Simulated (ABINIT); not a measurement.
# Converging GW for Mg2Si (Fm-3m) in ABINIT

Wanted: a converged G0W0 gap of Mg2Si (Fm-3m), or an estimate of the limit.

Main program and level: ABINIT 10.8.3; PBE and many-body steps on it, plane waves.

## 1. The structure

The structure is cubic, space group Fm-3m (No. 225). Conventional cell: a = 6.350 Å, b = 6.350 Å, c = 6.350 Å, α = 90.00°, β = 90.00°, γ = 90.00°. Nearest to Mg lie 4 Si at 2.75 Å. Nearest to Si lie 8 Mg at 2.75 Å. Farther neighbours are not listed.

Structure file:

```cif
data_structure
_symmetry_space_group_name_H-M 'Fm-3m'
_symmetry_Int_Tables_number 225
_cell_length_a 6.3500
_cell_length_b 6.3500
_cell_length_c 6.3500
_cell_angle_alpha 90.000
_cell_angle_beta 90.000
_cell_angle_gamma 90.000
_cell_volume 256.05
loop_
_atom_site_label
_atom_site_type_symbol
_atom_site_symmetry_multiplicity
_atom_site_Wyckoff_symbol
_atom_site_fract_x
_atom_site_fract_y
_atom_site_fract_z
_atom_site_occupancy
Mg1 Mg 8 c 0.25000 0.75000 0.75000 1
Si1 Si 4 a 0.00000 0.00000 0.00000 1
```

The cell and positions come from the Crystallography Open Database and are kept as given unless a step says otherwise.

## 2. Empty states on the mesh, 4×4×4 mesh, 1182 bands

This step: ABINIT 10.8.3; DFT, PBE, plane waves, norm-conserving pseudopotentials.

The sums over transitions need many empty states on a uniform mesh; this step solves for them.

run.abi

```
acell 3*1.0 Angstrom
rprim 
  -0.000000000000 3.175000000000 3.175000000000
  3.175000000000 -0.000000000000 3.175000000000
  3.175000000000 3.175000000000 -0.000000000000
ntypat 2
znucl 12 14
natom 3
typat 1 1 2
xred 
  0.250000000000 0.250000000000 0.250000000000
  0.750000000000 0.750000000000 0.750000000000
  0.000000000000 0.000000000000 0.000000000000
pp_dirpath "pseudos"
pseudos "Mg.upf, Si.upf"
ecut 38
ngkpt 4 4 4
nshiftk 1
shiftk 0 0 0
kptopt 1
chksymbreak 0
irdden 1
istwfk *1
nband 1182
prtvol 0
optdriver 6
gwr_task "HDIAGO"
paral_kgb 0
occopt 1
indata_prefix "in"
outdata_prefix "out"
tmpdata_prefix "tmp"
```

On the command line:

```
> OMP_NUM_THREADS=1 mpirun -n 4 abinit run.abi > log
```

What it wrote:

```text
.Version 10.8.3 of ABINIT. v10.8.2 released Aug 2026.

 Symmetries : space group Fm -3 m (#225); Bravais cF (face-center cubic)
[... echo of the input left out ...]
== DATASET  1 ==================================================================
-   mpi_nproc: 4, omp_nthreads: 1 (-1 if OMP is not activated)

--- !DatasetInfo
iteration_state: {dtset: 1, }
dimensions: {natom: 3, nkpt: 8, mband: 1182, nsppol: 1, nspinor: 1, nspden: 1, mpw: 4909, }
cutoff_energies: {ecut:  38.0, pawecutdg:  -1.0, }
[...]
Indirect band gap semiconductor
 Fundamental gap:     0.203 (eV)
   VBM:     4.112 (eV) at k: [ 0.0000E+00,  0.0000E+00,  0.0000E+00]
   CBM:     4.315 (eV) at k: [ 5.0000E-01,  5.0000E-01,  0.0000E+00]
 Direct gap:         1.861 (eV) at k: [ 0.0000E+00,  0.0000E+00,  0.0000E+00]

== END DATASET(S) ==============================================================
================================================================================

 -outvars: echo values of variables after computation  --------
           etotal      0.0000000000E+00
            nband        1182
             nkpt           8
          spgroup         225
 [... the other variables as echoed above ...]

 Calculation completed.
```

It took 2.8 min on 4 MPI ranks of Arm Neoverse V1, shared host; peak memory 5.6 GiB.

Numbers from this step:

| Property | Result |
| --- | --- |
| gap | 0.2028 eV |
| k of the valence top | 0, 0, 0 |
| k of the conduction bottom | 0.5, 0.5, 0 |
| least direct gap | 1.861 eV |
| k points computed | 8 |
| lowest point of the top converged band, above the valence top | 386.2882 eV |

On this mesh the gap is 0.203 eV.

The density comes from a self-consistent run that is not shown.

## 3. Screening, 4×4×4 mesh, 157 bands, screening to 125.2 eV

The RPA dielectric matrix is built and inverted for each q.

This step: RPA screening on PBE, plane waves, norm-conserving pseudopotentials.

Edit run.abi of step 2 so:

```diff
@@ -21,10 +21,11 @@
 chksymbreak 0
-irdden 1
 istwfk *1
-nband 1182
-prtvol 0
-optdriver 6
-gwr_task "HDIAGO"
-paral_kgb 0
 occopt 1
+irdwfk 1
+optdriver 3
+nband 157
+ecuteps 4.6
+inclvkb 2
+awtr 1
+symchi 1
 indata_prefix "in"
```

What it wrote:

```text
.Version 10.8.3 of ABINIT. v10.8.2 released Aug 2026.

 Symmetries : space group Fm -3 m (#225); Bravais cF (face-center cubic)
[... echo of the input left out ...]
== DATASET  1 ==================================================================
-   mpi_nproc: 4, omp_nthreads: 1 (-1 if OMP is not activated)

--- !DatasetInfo
iteration_state: {dtset: 1, }
dimensions: {natom: 3, nkpt: 8, mband: 157, nsppol: 1, nspinor: 1, nspden: 1, mpw: 4909, }
cutoff_energies: {ecut:  38.0, pawecutdg:  -1.0, }
electrons: {nelect:   2.40000000E+01, charge:   0.00000000E+00, occopt:   1.00000000E+00, tsmear:   1.00000000E-02, }

 SCREENING: Calculation of the susceptibility and dielectric matrices

 Based on a program developped by R.W. Godby, V. Olevano, G. Onida, and L. Reining.
 Incorporated in ABINIT by V. Olevano, G.-M. Rignanese, and M. Torrent.
.Using double precision arithmetic ; gwpc =  8

[... cell and pseudopotentials left out ...]
--------------------------------------------------------------------------------

 ==== K-mesh for the wavefunctions ====
 Number of points in the irreducible wedge :     8
[... list of points left out ...]
 Together with 48 symmetry operations and time-reversal symmetry
 yields    64 points in the full Brillouin Zone.

 ==== Q-mesh for the screening function ====
 Number of points in the irreducible wedge :     8
[... list of points left out ...]
 Together with 48 symmetry operations and time-reversal symmetry
 yields    64 points in the full Brillouin Zone.

 setmesh: FFT mesh size selected  =    32x   32x   32
          total number of points  =        32768

 vcoul_init : cutoff-mode = AUXILIARY_FUNCTION
 q-points for optical limit:   1
     1)      0.000010    0.000020    0.000030

- screening: taking advantage of time-reversal symmetry
- Maximum band index for partially occupied states nbvw = 12
- Remaining bands to be divided among processors   nbcw = 145
- Number of bands treated by each node ~36

 Number of electrons calculated from density =   24.0000; Expected =   24.0000
 average of density, n =  0.055559
 r_s =    1.6257
 omega_plasma =   22.7370 [eV]

 calculating chi0 at frequencies [eV] :
  1    0.000000E+00    0.000000E+00
  2    0.000000E+00    2.273696E+01

--------------------------------------------------------------------------------
  q-point number  1        q = ( 0.000000, 0.000000, 0.000000) [r.l.u.]
--------------------------------------------------------------------------------
[... chi0 elements left out ...]
 For q-point:  0.000010 0.000020 0.000030
  dielectric constant =  27.7157
  dielectric constant without local fields =  31.6002

  Average fulfillment of the sum rule on Im[epsilon] for q-point    1 :     62.47  [%]
[... wings left out ...]
  q-point number  2        q = ( 0.250000, 0.000000, 0.000000) [r.l.u.]
--------------------------------------------------------------------------------
[... chi0 elements left out ...]
  Average fulfillment of the sum rule on Im[epsilon] for q-point    2 :     68.11  [%]

 [... 6 further q-points ...]
```

Run time: 41 s. Hardware: 4 MPI ranks; peak memory 1.3 GiB.

Numbers from this step:

* ε∞ with local fields, on this mesh, along the program's q direction: 27.72
* the same without local fields: 31.60
* plasma frequency: 22.74 eV
* plane waves in the screening matrix: 181

Local fields lower ε∞ by 12 %.

## 4. 157 bands, 125.2 eV

The self-energy is evaluated for the states that the input lists, and the levels follow from it, in one-shot runs by the linearised quasiparticle equation.

This step: G0W0 on PBE, plane waves, norm-conserving pseudopotentials.

Edit run.abi of step 3 so:

```diff
@@ -24,8 +24,19 @@
 irdwfk 1
-optdriver 3
+optdriver 4
 nband 157
+gwcalctyp 0
+ecutsigx 38
+symsigma 1
+nkptgw 3
+kptgw 
+  0.0000000000 0.0000000000 0.0000000000
+  0.5000000000 0.5000000000 0.0000000000
+  0.5000000000 0.0000000000 0.0000000000
+bdgw 
+  10 16
+  11 14
+  11 15
 ecuteps 4.6
-inclvkb 2
-awtr 1
-symchi 1
+irdscr 1
+ppmodel 1
 indata_prefix "in"
```

What it wrote:

```text
.Version 10.8.3 of ABINIT. v10.8.2 released Aug 2026.

 Symmetries : space group Fm -3 m (#225); Bravais cF (face-center cubic)
[... echo of the input left out ...]
== DATASET  1 ==================================================================
-   mpi_nproc: 4, omp_nthreads: 1 (-1 if OMP is not activated)

--- !DatasetInfo
iteration_state: {dtset: 1, }
dimensions: {natom: 3, nkpt: 8, mband: 157, nsppol: 1, nspinor: 1, nspden: 1, mpw: 4909, }
cutoff_energies: {ecut:  38.0, pawecutdg:  -1.0, }
electrons: {nelect:   2.40000000E+01, charge:   0.00000000E+00, occopt:   1.00000000E+00, tsmear:   1.00000000E-02, }

 SIGMA: Calculation of the GW corrections

 Based on a program developped by R.W. Godby, V. Olevano, G. Onida, and L. Reining.
 Incorporated in ABINIT by V. Olevano, G.-M. Rignanese, and M. Torrent.
.Using double precision arithmetic ; gwpc =  8

[... cell and pseudopotentials left out ...]
--------------------------------------------------------------------------------

 ==== K-mesh for the wavefunctions ====
 Number of points in the irreducible wedge :     8
[... list of points left out ...]
 Together with 48 symmetry operations and time-reversal symmetry
 yields    64 points in the full Brillouin Zone.

 ==== Q-mesh for screening function ====
 Number of points in the irreducible wedge :     8
[... list of points left out ...]
 Together with 48 symmetry operations and time-reversal symmetry
 yields    64 points in the full Brillouin Zone.

 vcoul_init : cutoff-mode = AUXILIARY_FUNCTION
 q-points for optical limit:   1
     1)      0.000010    0.000020    0.000030
 setmesh: FFT mesh size selected  =    48x   48x   48
          total number of points  =       110592

 Number of electrons calculated from density =   24.0000; Expected =   24.0000
 average of density, n =  0.055559
 r_s =    1.6257
 omega_plasma =   22.7370 [eV]

 === KS Band Gaps ===
  >>>> For spin  1
   Minimum direct gap =   1.8612 [eV], located at k-point      :   0.0000  0.0000  0.0000
   Fundamental gap    =   0.2028 [eV], Top of valence bands at :   0.0000  0.0000  0.0000
                                       Bottom of conduction at :   0.5000  0.5000  0.0000
 SIGMA fundamental parameters:
 PLASMON POLE MODEL  1
 number of plane-waves for SigmaX                 4909
 number of plane-waves for SigmaC and W            181
 number of plane-waves for wavefunctions          4909
 number of bands                                   157
 number of independent spin polarizations            1
 number of spinorial components                      1
 number of k-points in IBZ                           8
 number of q-points in IBZ                           8
 number of symmetry operations                      48
 number of k-points in BZ                           64
 number of q-points in BZ                           64
 number of frequencies for dSigma/dE                 9
 frequency step for dSigma/dE [eV]                0.25
 number of omega for Sigma on real axis              0
 max omega for Sigma on real axis  [eV]           0.00
 zcut for avoiding poles [eV]                     0.10

 EPSILON^-1 parameters (SCR file):
 dimension of the eps^-1 matrix on file            181
 dimension of the eps^-1 matrix used               181
 number of plane-waves for wavefunctions          4909
 number of bands                                   157
 number of q-points in IBZ                           8
 number of frequencies                               2
 number of real frequencies                          1
 number of imag frequencies                          1

 matrix elements of self-energy operator (all in [eV])

 Perturbative Calculation

--- !SelfEnergy_ee
iteration_state: {dtset: 1, }
kpoint     : [   0.000,    0.000,    0.000, ]
spin       : 1
KS_gap     :    1.861
QP_gap     :    2.346
Delta_QP_KS:    0.485
data: !SigmaeeData |
     Band     E0 <VxcDFT>   SigX SigC(E0)      Z dSigC/dE  Sig(E)    E-E0       E
       10   4.112 -10.076 -11.371   0.570   0.754  -0.326 -10.623  -0.547   3.566
       11   4.112 -10.076 -11.371   0.570   0.754  -0.326 -10.623  -0.547   3.566
       12   4.112 -10.076 -11.371   0.570   0.754  -0.326 -10.623  -0.547   3.566
       13   5.974  -9.239  -5.128  -4.191   0.765  -0.308  -9.301  -0.062   5.912
       14   6.676  -9.526  -5.406  -3.965   0.763  -0.311  -9.408   0.118   6.794
       15   6.676  -9.526  -5.406  -3.965   0.763  -0.311  -9.408   0.118   6.794
[...]
--- !SelfEnergy_ee
iteration_state: {dtset: 1, }
kpoint     : [   0.500,    0.500,    0.000, ]
spin       : 1
KS_gap     :    2.150
QP_gap     :    2.565
Delta_QP_KS:    0.415
data: !SigmaeeData |
     Band     E0 <VxcDFT>   SigX SigC(E0)      Z dSigC/dE  Sig(E)    E-E0       E
[...]
--- !SelfEnergy_ee
iteration_state: {dtset: 1, }
kpoint     : [   0.500,    0.000,    0.000, ]
spin       : 1
KS_gap     :    1.957
QP_gap     :    2.516
Delta_QP_KS:    0.559
data: !SigmaeeData |
     Band     E0 <VxcDFT>   SigX SigC(E0)      Z dSigC/dE  Sig(E)    E-E0       E
[...]
13   5.366  -9.704  -5.832  -3.841   0.766  -0.306  -9.680   0.024   5.390
       14   6.667  -8.815  -4.705  -4.053   0.766  -0.305  -8.771   0.044   6.711
       15   6.667  -8.815  -4.705  -4.053   0.766  -0.305  -8.771   0.044   6.711

== END DATASET(S) ==============================================================
================================================================================

 -outvars: echo values of variables after computation  --------
           etotal      0.0000000000E+00
            nband         157
             nkpt           8
          spgroup         225
 [... the other variables as echoed above ...]

 Calculation completed.
```

Wall time 16 s (4 MPI ranks); peak memory 1.2 GiB.

This step gave:

| Quantity | Value |
| --- | --- |
| G0W0 gap on the points computed | 0.6130 eV |
| starting gap on the mesh | 0.2028 eV |
| k of the valence top | 0, 0, 0 |
| k of the conduction bottom | 0.5, 0.5, 0 |
| Z at the valence top | 0.754 |
| Z at the conduction bottom | 0.777 |
| least direct G0W0 gap on the computed points | 2.346 eV |

The gap on the mesh goes from 0.20 eV to 0.61 eV, a correction of +0.41 eV.

## 5. Screening, 4×4×4 mesh, 242 bands, screening to 170.3 eV

This step: RPA screening on PBE, plane waves, norm-conserving pseudopotentials.

Edit run.abi of step 4 so:

```diff
@@ -24,19 +24,8 @@
 irdwfk 1
-optdriver 4
-nband 157
-gwcalctyp 0
-ecutsigx 38
-symsigma 1
-nkptgw 3
-kptgw 
-  0.0000000000 0.0000000000 0.0000000000
-  0.5000000000 0.5000000000 0.0000000000
-  0.5000000000 0.0000000000 0.0000000000
-bdgw 
-  10 16
-  11 14
-  11 15
-ecuteps 4.6
-irdscr 1
-ppmodel 1
+optdriver 3
+nband 242
+ecuteps 6.26
+inclvkb 2
+awtr 1
+symchi 1
 indata_prefix "in"
```

What it wrote:

```text
.Version 10.8.3 of ABINIT. v10.8.2 released Aug 2026.

 Symmetries : space group Fm -3 m (#225); Bravais cF (face-center cubic)
[... echo of the input left out ...]
== DATASET  1 ==================================================================
-   mpi_nproc: 4, omp_nthreads: 1 (-1 if OMP is not activated)

--- !DatasetInfo
iteration_state: {dtset: 1, }
dimensions: {natom: 3, nkpt: 8, mband: 242, nsppol: 1, nspinor: 1, nspden: 1, mpw: 4909, }
cutoff_energies: {ecut:  38.0, pawecutdg:  -1.0, }
electrons: {nelect:   2.40000000E+01, charge:   0.00000000E+00, occopt:   1.00000000E+00, tsmear:   1.00000000E-02, }

 SCREENING: Calculation of the susceptibility and dielectric matrices

 Based on a program developped by R.W. Godby, V. Olevano, G. Onida, and L. Reining.
 Incorporated in ABINIT by V. Olevano, G.-M. Rignanese, and M. Torrent.
.Using double precision arithmetic ; gwpc =  8

[... cell and pseudopotentials left out ...]
--------------------------------------------------------------------------------

 ==== K-mesh for the wavefunctions ====
 Number of points in the irreducible wedge :     8
[... list of points left out ...]
 Together with 48 symmetry operations and time-reversal symmetry
 yields    64 points in the full Brillouin Zone.

 ==== Q-mesh for the screening function ====
 Number of points in the irreducible wedge :     8
[... list of points left out ...]
 Together with 48 symmetry operations and time-reversal symmetry
 yields    64 points in the full Brillouin Zone.

 setmesh: FFT mesh size selected  =    36x   36x   36
          total number of points  =        46656

 vcoul_init : cutoff-mode = AUXILIARY_FUNCTION
 q-points for optical limit:   1
     1)      0.000010    0.000020    0.000030

- screening: taking advantage of time-reversal symmetry
- Maximum band index for partially occupied states nbvw = 12
- Remaining bands to be divided among processors   nbcw = 230
- Number of bands treated by each node ~57

 Number of electrons calculated from density =   24.0000; Expected =   24.0000
 average of density, n =  0.055559
 r_s =    1.6257
 omega_plasma =   22.7370 [eV]

 calculating chi0 at frequencies [eV] :
  1    0.000000E+00    0.000000E+00
  2    0.000000E+00    2.273696E+01

--------------------------------------------------------------------------------
  q-point number  1        q = ( 0.000000, 0.000000, 0.000000) [r.l.u.]
--------------------------------------------------------------------------------
[... chi0 elements left out ...]
 For q-point:  0.000010 0.000020 0.000030
  dielectric constant =  27.7270
  dielectric constant without local fields =  31.6028

  Average fulfillment of the sum rule on Im[epsilon] for q-point    1 :     73.45  [%]
[... wings left out ...]
  q-point number  2        q = ( 0.250000, 0.000000, 0.000000) [r.l.u.]
--------------------------------------------------------------------------------
[... chi0 elements left out ...]
  Average fulfillment of the sum rule on Im[epsilon] for q-point    2 :     78.81  [%]

 [... 6 further q-points ...]
```

The job ended after 2.1 min (4 MPI ranks; peak memory 2.2 GiB).

Numbers from this step:

| Quantity | Value |
| --- | --- |
| ε∞ with local fields, on this mesh, along the program's q direction | 27.73 |
| the same without local fields | 31.60 |
| plasma frequency | 22.74 eV |
| plane waves in the screening matrix | 331 |

[end of part 1 of 2]

[Paths, hosts, dates, memory and timing lines, banners, echoed tables and standing remarks are left out of the program output.]

[Logs are printed without paths, hosts, clocks, repeated set-up lines and the standing remarks that a program may print on its own settings, such as how far it seeks lower states.]

[Runs of the session that timed out or met a known fault of the program may be left out.]

[Hosts, paths, dates, database ids (printed as entryN), source tags and the programs' standing remarks are cut or masked in the printed files.]

[G0W0 gaps are taken among the corrected bands and points alone; a level outside them can change the order at an edge.]

[Where the unnamed code stands beside ABINIT at settings called matched, ABINIT's density can come from a denser mesh and the files from another edition; pairs whose starting gaps differed by over 0.03 eV were left out, so agreement reads better than it is.]
